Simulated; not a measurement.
## H_i (bond centre, by Se) in CdSe (P6_3mc), charge −1

One charge state (−1) of a hydrogen interstitial in CdSe (P6_3mc), run in a cell of 72 host atoms with 1 H put in.

Method: plane-wave PAW DFT, r2SCAN; relaxation and single points of a defect supercell at fixed charge in a uniform background.

## Step 1: Set-up

The cell holds 73 atoms: 36 Cd, 36 Se and 1 H. Cell: a = 13.023 Å, b = 13.023 Å, c = 14.159 Å, α = 90.0°, β = 90.0°, γ = 120.0°. It derives from CdSe (space group P6_3mc). Nearest the centre at fractional (0.500, 0.333, 0.469): H73 at 0.00 Å, Cd29 at 1.33 Å, Se36 at 1.33 Å, Se31 at 3.34 Å, Cd34 at 3.34 Å, Se28 at 3.34 Å, Se4 at 3.34 Å, Cd61 at 3.34 Å. The cell carries charge −1.

Known beforehand: the electronic dielectric constant, (8.02, 8.02, 8.09), and the static one, (11.43, 11.43, 12.09), computed on the host (DFPT, PBEsol, on the r2SCAN cell), and a cell off the functional's own equilibrium shifts the ionic part.

The cell's shortest repeat is 13.0 Å.

## Step 2: Relaxation, r2SCAN

Each atom starts 0.05 Å or so off its site in a random direction: a symmetric start keeps its symmetry, and would miss off-centre moves and Jahn–Teller distortions. Forces are taken at one point at (¼, ¼, ¼). The cell holds 1 electron more than the neutral one, with a uniform background that keeps it neutral on the whole.

Contents of qm1.relax/input.yaml:

```yaml
crystal:
  lattice:
    - [13.02269516, 0.0, 0.0]
    - [-6.51134758, 11.27798483, 0.0]
    - [0.0, 0.0, 14.15932694]
  atoms:
    - { symbol: Cd, position: [0.11111111, 0.22222222, 2.861e-05] }
    - { symbol: Cd, position: [0.22222222, 0.11111111, 0.25002861] }
    - { symbol: Se, position: [0.11111111, 0.22222222, 0.18797139] }
    - { symbol: Se, position: [0.22222222, 0.11111111, 0.43797139] }
    - { symbol: Cd, position: [0.11111111, 0.22222222, 0.50002861] }
    - { symbol: Cd, position: [0.22222222, 0.11111111, 0.75002861] }
    - { symbol: Se, position: [0.11111111, 0.22222222, 0.68797139] }
    - { symbol: Se, position: [0.22222222, 0.11111111, 0.93797139] }
    - { symbol: Cd, position: [0.11111111, 0.55555556, 2.861e-05] }
    - { symbol: Cd, position: [0.22222222, 0.44444444, 0.25002861] }
    - { symbol: Se, position: [0.11111111, 0.55555556, 0.18797139] }
    - { symbol: Se, position: [0.22222222, 0.44444444, 0.43797139] }
    - { symbol: Cd, position: [0.11111111, 0.55555556, 0.50002861] }
    - { symbol: Cd, position: [0.22222222, 0.44444444, 0.75002861] }
    - { symbol: Se, position: [0.11111111, 0.55555556, 0.68797139] }
    - { symbol: Se, position: [0.22222222, 0.44444444, 0.93797139] }
    - { symbol: Cd, position: [0.11111111, 0.88888889, 2.861e-05] }
    - { symbol: Cd, position: [0.22222222, 0.77777778, 0.25002861] }
    - { symbol: Se, position: [0.11111111, 0.88888889, 0.18797139] }
    - { symbol: Se, position: [0.22222222, 0.77777778, 0.43797139] }
    - { symbol: Cd, position: [0.11111111, 0.88888889, 0.50002861] }
    - { symbol: Cd, position: [0.22222222, 0.77777778, 0.75002861] }
    - { symbol: Se, position: [0.11111111, 0.88888889, 0.68797139] }
    - { symbol: Se, position: [0.22222222, 0.77777778, 0.93797139] }
    - { symbol: Cd, position: [0.44444444, 0.22222222, 2.861e-05] }
    - { symbol: Cd, position: [0.55555556, 0.11111111, 0.25002861] }
    - { symbol: Se, position: [0.44444444, 0.22222222, 0.18797139] }
    - { symbol: Se, position: [0.55555556, 0.11111111, 0.43797139] }
    - { symbol: Cd, position: [0.44444444, 0.22222222, 0.50002861] }
    - { symbol: Cd, position: [0.55555556, 0.11111111, 0.75002861] }
    - { symbol: Se, position: [0.44444444, 0.22222222, 0.68797139] }
    - { symbol: Se, position: [0.55555556, 0.11111111, 0.93797139] }
    - { symbol: Cd, position: [0.44444444, 0.55555556, 2.861e-05] }
    - { symbol: Cd, position: [0.55555556, 0.44444444, 0.25002861] }
    - { symbol: Se, position: [0.44444444, 0.55555556, 0.18797139] }
    - { symbol: Se, position: [0.55555556, 0.44444444, 0.43797139] }
    - { symbol: Cd, position: [0.44444444, 0.55555556, 0.50002861] }
    - { symbol: Cd, position: [0.55555556, 0.44444444, 0.75002861] }
    - { symbol: Se, position: [0.44444444, 0.55555556, 0.68797139] }
    - { symbol: Se, position: [0.55555556, 0.44444444, 0.93797139] }
    - { symbol: Cd, position: [0.44444444, 0.88888889, 2.861e-05] }
    - { symbol: Cd, position: [0.55555556, 0.77777778, 0.25002861] }
    - { symbol: Se, position: [0.44444444, 0.88888889, 0.18797139] }
    - { symbol: Se, position: [0.55555556, 0.77777778, 0.43797139] }
    - { symbol: Cd, position: [0.44444444, 0.88888889, 0.50002861] }
    - { symbol: Cd, position: [0.55555556, 0.77777778, 0.75002861] }
    - { symbol: Se, position: [0.44444444, 0.88888889, 0.68797139] }
    - { symbol: Se, position: [0.55555556, 0.77777778, 0.93797139] }
    - { symbol: Cd, position: [0.77777778, 0.22222222, 2.861e-05] }
    - { symbol: Cd, position: [0.88888889, 0.11111111, 0.25002861] }
    - { symbol: Se, position: [0.77777778, 0.22222222, 0.18797139] }
    - { symbol: Se, position: [0.88888889, 0.11111111, 0.43797139] }
    - { symbol: Cd, position: [0.77777778, 0.22222222, 0.50002861] }
    - { symbol: Cd, position: [0.88888889, 0.11111111, 0.75002861] }
    - { symbol: Se, position: [0.77777778, 0.22222222, 0.68797139] }
    - { symbol: Se, position: [0.88888889, 0.11111111, 0.93797139] }
    - { symbol: Cd, position: [0.77777778, 0.55555556, 2.861e-05] }
    - { symbol: Cd, position: [0.88888889, 0.44444444, 0.25002861] }
    - { symbol: Se, position: [0.77777778, 0.55555556, 0.18797139] }
    - { symbol: Se, position: [0.88888889, 0.44444444, 0.43797139] }
    - { symbol: Cd, position: [0.77777778, 0.55555556, 0.50002861] }
    - { symbol: Cd, position: [0.88888889, 0.44444444, 0.75002861] }
    - { symbol: Se, position: [0.77777778, 0.55555556, 0.68797139] }
    - { symbol: Se, position: [0.88888889, 0.44444444, 0.93797139] }
    - { symbol: Cd, position: [0.77777778, 0.88888889, 2.861e-05] }
    - { symbol: Cd, position: [0.88888889, 0.77777778, 0.25002861] }
    - { symbol: Se, position: [0.77777778, 0.88888889, 0.18797139] }
    - { symbol: Se, position: [0.88888889, 0.77777778, 0.43797139] }
    - { symbol: Cd, position: [0.77777778, 0.88888889, 0.50002861] }
    - { symbol: Cd, position: [0.88888889, 0.77777778, 0.75002861] }
    - { symbol: Se, position: [0.77777778, 0.88888889, 0.68797139] }
    - { symbol: Se, position: [0.88888889, 0.77777778, 0.93797139] }
    - { symbol: H, position: [0.5, 0.333333, 0.469] }
  host:
    repeats: [3, 3, 2]
    atoms:
      - { symbol: Cd, position: [0.33333333, 0.66666667, 5.722e-05] }
      - { symbol: Cd, position: [0.66666667, 0.33333333, 0.50005722] }
      - { symbol: Se, position: [0.33333333, 0.66666667, 0.37594278] }
      - { symbol: Se, position: [0.66666667, 0.33333333, 0.87594278] }
total_charge: -1
basis:
  ecutwfc: 500
  xc_grid: 2
hamiltonian:
  xc: r2scan
  pseudopotentials: { kind: paw, paw: { folder: soft_1 } }
kpoints:
  mp_grid: { grid: [1, 1, 1], shift: [0.25, 0.25, 0.25] }
scf:
  occupations: { method: fixed }
  max_iter: 100
output:
  forces: true
  charged_corrections:
    epsilon: [8.02, 8.02, 8.09]
    static_epsilon: [11.43, 11.43, 12.09]
    defect_position: [0.5, 0.333333, 0.469]
relax:
  f_tol: 0.02
  max_steps: 80
  random_displacement: { amplitude: 0.05, seed: 5496 }
checkpoint:
  write: "../qm1.relax.run"
  compress: false
  write_wavefunctions: true
  write_every: 100000
```

Launch:

```console
$ dft run input.yaml --threads 32 --pin off --max-ram 56524MiB --backend cuda --events-out ev --progress --plain --runs-dir out --max-vram 78GiB
```

Numbers of over 12 decimals in the logs are rounded to 6 here.

The program printed:

```text
[... repeated set-up lines and file paths are left out, and long positions are rounded to six places ...]
Engine: dft, aarch64-unknown-linux-gnu
Pseudopotentials: kind: paw
Pseudopotential: Cd, paw, valence charge 20, recommended cutoff 500 eV (meta_gga), soft_1/Cd.paw
Pseudopotential: Se, paw, valence charge 16, recommended cutoff 500 eV (meta_gga), soft_1/Se.paw
Pseudopotential: H, paw, valence charge 1, recommended cutoff 500 eV (meta_gga), soft_1/H.paw
Functional definition: r2SCAN
  parameter k0 = 0.174
  parameter k1 = 0.065
  parameter a1 = 4.9479
  exchange = r2scan_x(k0 = k0, k1 = k1, a1 = a1)
  correlation = r2scan_c
[...]
Crystal: 73 atoms, lattice volume = 2079.577 Å³
Basis set: ecut = 500 eV, 52785 PW (Γ), exchange–correlation on 192×192×216 points (8 copies of the dense FFT grid, shifted against one another)
Bands: 779, of which v1, the nominal top of the filled ones, is band 649 counted from 1 (648 counted from 0)
Symmetry: 1 space group operations
k-points: 1
Non-local potential: Cd, projectors of the file, l = 0: 3, l = 1: 2, l = 2: 2, l = 3: 1
Non-local potential: Se, projectors of the file, l = 0: 2, l = 1: 2, l = 2: 3, l = 3: 1
Non-local potential: H, projectors of the file, l = 0: 2, l = 1: 1
PAW form: soft (Blöchl's): semilocal exchange-correlation on the pseudo side does not see the compensation charge
PAW frozen core: Cd, regenerated for the run's functional (the file was generated under x = pbe(κ = 0.804, μ = 0.219515), c = pbe(β = 0.066725))
PAW frozen core: Se, regenerated for the run's functional (the file was generated under x = pbe(κ = 0.804, μ = 0.219515), c = pbe(β = 0.066725))
PAW one-centre angular grid: Cd, 590 points (default); XC on 160 Gauss nodes
PAW one-centre angular grid: Se, 590 points (default); XC on 160 Gauss nodes
PAW one-centre angular grid: H, 302 points (default); XC on 160 Gauss nodes
Initial density: superposition of atomic densities (chi_scale 0.1, normalization cell, long waves kept (reshape's long-wave potential 0.03 eV rms))
Initial wavefunctions: pseudopotential atomic-orbital guess
[...]
Functional: x = r2scan, c = r2scan; τ floored in thin density (d = 2e-4 eV/Å³)
SCF iter   1: F=—  HF=-494940.600635 eV  |F-HF|=—  |Δ(HF+E_count)|=         —  Δρ=5.04e-2  dr2=4.81e1  dr2_τ=1.55e-1  ethr=3.10e-3  ⟨swp⟩=5.0  Hψ=2161  notcnv=0  defer=128
preconditioner: auto → Resta (q_TF=auto, 2.522 Å⁻¹)  ε∞=3.5  [insulator: Δε(μ)=0.536 eV  Ē_g=13.125 eV  n_scr=562 (ndim 8)  ℏωp=20.8 eV  f_vac=0.172  ε∞_Penn≈3.5]
SCF iter   2: F=—  HF=-494927.757087 eV  |F-HF|=—  |Δ(HF+E_count)|=    1.28e1  Δρ=2.08e-2  dr2=6.05e0  dr2_τ=4.61e-1  ethr=3.10e-3  ⟨swp⟩=3.0  Hψ=1159  notcnv=0  defer=128
[...]
SCF iter   9: F=-494926.809732 eV  HF=-494926.809732 eV  |F-HF|=3.74e-7  |Δ(HF+E_count)|=   6.45e-6  Δρ=6.34e-6  dr2=1.12e-6  dr2_τ=4.62e-8  ethr=7.70e-10  ⟨swp⟩=4.0  Hψ=2370  notcnv=0
SCF 1 converged in 9 iterations: F = -494926.809732 eV  dr2 = 1.12e-6
  greatest PAW one-centre occupation: 1.002 electrons in one spin orbital (limit 2), on the Cd atom at site 28 (counted from 0), in its partial waves of l = 0
relax step   1: F+E_penalty+E_count = -494926.80973223 eV  Δ(F+E_penalty+E_count) = +0.000e0 eV  max|allowed force component| = 1.031e1 eV/Å  Δτ_max = 0.0000 Å  (9 SCF iters, dr2 threshold 1.00e-5 eV, accepted)
[... the SCF cycles and remarks between the steps are left out from here to the last step ...]
relax step   2: F+E_penalty+E_count = -494929.64491625 eV  Δ(F+E_penalty+E_count) = -2.835e0 eV  max|allowed force component| = 3.620e0 eV/Å  Δτ_max = 0.1951 Å  (7 SCF iters, dr2 threshold 1.00e-4 eV, accepted)
relax step   3: F+E_penalty+E_count = -494930.43044430 eV  Δ(F+E_penalty+E_count) = -7.855e-1 eV  max|allowed force component| = 9.238e-1 eV/Å  Δτ_max = 0.1946 Å  (7 SCF iters, dr2 threshold 1.00e-4 eV, accepted)
relax step   4: F+E_penalty+E_count = -494930.57444131 eV  Δ(F+E_penalty+E_count) = -1.440e-1 eV  max|allowed force component| = 1.948e-1 eV/Å  Δτ_max = 0.1665 Å  (7 SCF iters, dr2 threshold 5.56e-5 eV, accepted)
relax step   6: F+E_penalty+E_count = -494930.66993408 eV  Δ(F+E_penalty+E_count) = -7.919e-2 eV  max|allowed force component| = 6.741e-1 eV/Å  Δτ_max = 0.1948 Å  (8 SCF iters, dr2 threshold 5.14e-6 eV, accepted)
relax step   8: F+E_penalty+E_count = -494930.98037007 eV  Δ(F+E_penalty+E_count) = -1.758e-1 eV  max|allowed force component| = 1.022e0 eV/Å  Δτ_max = 0.1945 Å  (6 SCF iters, dr2 threshold 1.00e-4 eV, accepted)
relax step  10: F+E_penalty+E_count = -494931.39401066 eV  Δ(F+E_penalty+E_count) = -2.527e-1 eV  max|allowed force component| = 3.701e-1 eV/Å  Δτ_max = 0.1942 Å  (6 SCF iters, dr2 threshold 1.00e-4 eV, accepted)
relax step  12: F+E_penalty+E_count = -494931.62365052 eV  Δ(F+E_penalty+E_count) = -7.741e-2 eV  max|allowed force component| = 3.132e-1 eV/Å  Δτ_max = 0.2000 Å  (6 SCF iters, dr2 threshold 4.22e-5 eV, accepted)
relax step  14: F+E_penalty+E_count = -494931.74328913 eV  Δ(F+E_penalty+E_count) = -4.633e-2 eV  max|allowed force component| = 2.722e-1 eV/Å  Δτ_max = 0.1952 Å  (6 SCF iters, dr2 threshold 1.98e-5 eV, accepted)
relax step  16: F+E_penalty+E_count = -494931.79902107 eV  Δ(F+E_penalty+E_count) = -1.735e-2 eV  max|allowed force component| = 4.826e-2 eV/Å  Δτ_max = 0.2000 Å  (6 SCF iters, dr2 threshold 1.58e-5 eV, accepted)
relax step  18: F+E_penalty+E_count = -494931.81325988 eV  Δ(F+E_penalty+E_count) = -8.133e-3 eV  max|allowed force component| = 8.412e-2 eV/Å  Δτ_max = 0.1850 Å  (8 SCF iters, accepted)
relax step  20: F+E_penalty+E_count = -494931.88893779 eV  Δ(F+E_penalty+E_count) = -5.891e-2 eV  max|allowed force component| = 3.219e-1 eV/Å  Δτ_max = 0.1927 Å  (6 SCF iters, dr2 threshold 2.06e-5 eV, accepted)
relax step  22: F+E_penalty+E_count = -494932.14121008 eV  Δ(F+E_penalty+E_count) = -1.413e-1 eV  max|allowed force component| = 4.334e-1 eV/Å  Δτ_max = 0.1949 Å  (6 SCF iters, dr2 threshold 1.00e-4 eV, accepted)
relax step  24: F+E_penalty+E_count = -494932.28748984 eV  Δ(F+E_penalty+E_count) = -4.987e-2 eV  max|allowed force component| = 1.173e-1 eV/Å  Δτ_max = 0.2000 Å  (7 SCF iters, dr2 threshold 1.41e-5 eV, accepted)
[...]
relax step  26: F+E_penalty+E_count = -494932.30500432 eV  Δ(F+E_penalty+E_count) = -1.751e-2 eV  max|allowed force component| = 3.930e-2 eV/Å  Δτ_max = 0.0495 Å  (8 SCF iters, accepted)
[...]
SCF converged after 2 iterations
[...]
- { symbol: Cd, position: [0.107393, 0.889893, 0.005012] }
    - { symbol: Cd, position: [0.219762, 0.777529, 0.249889] }
    - { symbol: Se, position: [0.107341, 0.889851, 0.192541] }
    - { symbol: Se, position: [0.218012, 0.779388, 0.437567] }
    - { symbol: Cd, position: [0.103445, 0.893921, 0.493090] }
    - { symbol: Cd, position: [0.218129, 0.779106, 0.747102] }
    - { symbol: Se, position: [0.107559, 0.889774, 0.684235] }
    - { symbol: Se, position: [0.217461, 0.779594, 0.936018] }
    - { symbol: Cd, position: [0.439937, 0.222294, -0.003740] }
    - { symbol: Cd, position: [0.553801, 0.109915, 0.242931] }
    - { symbol: Se, position: [0.441126, 0.220601, 0.183969] }
    - { symbol: Se, position: [0.554156, 0.104106, 0.429357] }
    - { symbol: Cd, position: [0.489841, 0.249853, 0.509894] }
    - { symbol: Cd, position: [0.553156, 0.114229, 0.747337] }
    - { symbol: Se, position: [0.434331, 0.220095, 0.694732] }
    - { symbol: Se, position: [0.552809, 0.111600, 0.936279] }
    - { symbol: Cd, position: [0.438816, 0.558373, -0.004159] }
    - { symbol: Cd, position: [0.552023, 0.445299, 0.239027] }
    - { symbol: Se, position: [0.439414, 0.557804, 0.182955] }
    - { symbol: Se, position: [0.543845, 0.454623, 0.423523] }
    - { symbol: Cd, position: [0.437114, 0.560117, 0.496878] }
    - { symbol: Cd, position: [0.553564, 0.443138, 0.750013] }
    - { symbol: Se, position: [0.441688, 0.555227, 0.685795] }
    - { symbol: Se, position: [0.551151, 0.446030, 0.938611] }
    - { symbol: Cd, position: [0.439974, 0.888703, -0.003637] }
    - { symbol: Cd, position: [0.553060, 0.777788, 0.249778] }
    - { symbol: Se, position: [0.440521, 0.886541, 0.184096] }
    - { symbol: Se, position: [0.554877, 0.781858, 0.437377] }
    - { symbol: Cd, position: [0.439366, 0.888495, 0.498656] }
    - { symbol: Cd, position: [0.553078, 0.777819, 0.745875] }
    - { symbol: Se, position: [0.441247, 0.890180, 0.687056] }
    - { symbol: Se, position: [0.554042, 0.780234, 0.934702] }
    - { symbol: Cd, position: [0.775054, 0.221944, -0.002619] }
    - { symbol: Cd, position: [0.887932, 0.109241, 0.252414] }
    - { symbol: Se, position: [0.777462, 0.219799, 0.184941] }
    - { symbol: Se, position: [0.888814, 0.108176, 0.439603] }
    - { symbol: Cd, position: [0.773614, 0.223166, 0.495441] }
    - { symbol: Cd, position: [0.885392, 0.111685, 0.747916] }
    - { symbol: Se, position: [0.774869, 0.222213, 0.685355] }
    - { symbol: Se, position: [0.886516, 0.110634, 0.936884] }
    - { symbol: Cd, position: [0.774972, 0.557168, -0.003901] }
    - { symbol: Cd, position: [0.887232, 0.443528, 0.242967] }
    - { symbol: Se, position: [0.776660, 0.556193, 0.183837] }
    - { symbol: Se, position: [0.893254, 0.442574, 0.429346] }
    - { symbol: Cd, position: [0.747876, 0.506740, 0.510305] }
    - { symbol: Cd, position: [0.882869, 0.443918, 0.747277] }
    - { symbol: Se, position: [0.776809, 0.562599, 0.694961] }
    - { symbol: Se, position: [0.885564, 0.444175, 0.936248] }
    - { symbol: Cd, position: [0.774239, 0.889673, 0.002077] }
    - { symbol: Cd, position: [0.884903, 0.773372, 0.258577] }
    - { symbol: Se, position: [0.776279, 0.886728, 0.189936] }
    - { symbol: Se, position: [0.878274, 0.756826, 0.444427] }
    - { symbol: Cd, position: [0.779870, 0.882756, 0.495418] }
    - { symbol: Cd, position: [0.889272, 0.784773, 0.751046] }
    - { symbol: Se, position: [0.774987, 0.890461, 0.685258] }
    - { symbol: Se, position: [0.887240, 0.780899, 0.939255] }
    - { symbol: H, position: [0.655347, 0.341302, 0.553914] }
```

Wall time 43 s (1 × NVIDIA GB200 with 32 threads of Arm Neoverse V2, shared host); peak memory 3.9 GiB.

(Part 1 of 2 ends here.)

[Logs are printed without paths, hosts, clocks, repeated set-up lines and the standing remarks that a program may print on its own settings, such as how far it seeks lower states.]

[Hosts, paths, dates, database ids (printed as entryN), source tags and the programs' standing remarks are cut or masked in the printed files.]

[A defect's name tells the site on which it was built; relaxed atoms can leave that site.]

[For some hosts the program warned that the k-mesh of the response run may be too coarse for force constants and the static dielectric constant; such warnings are not shown here.]
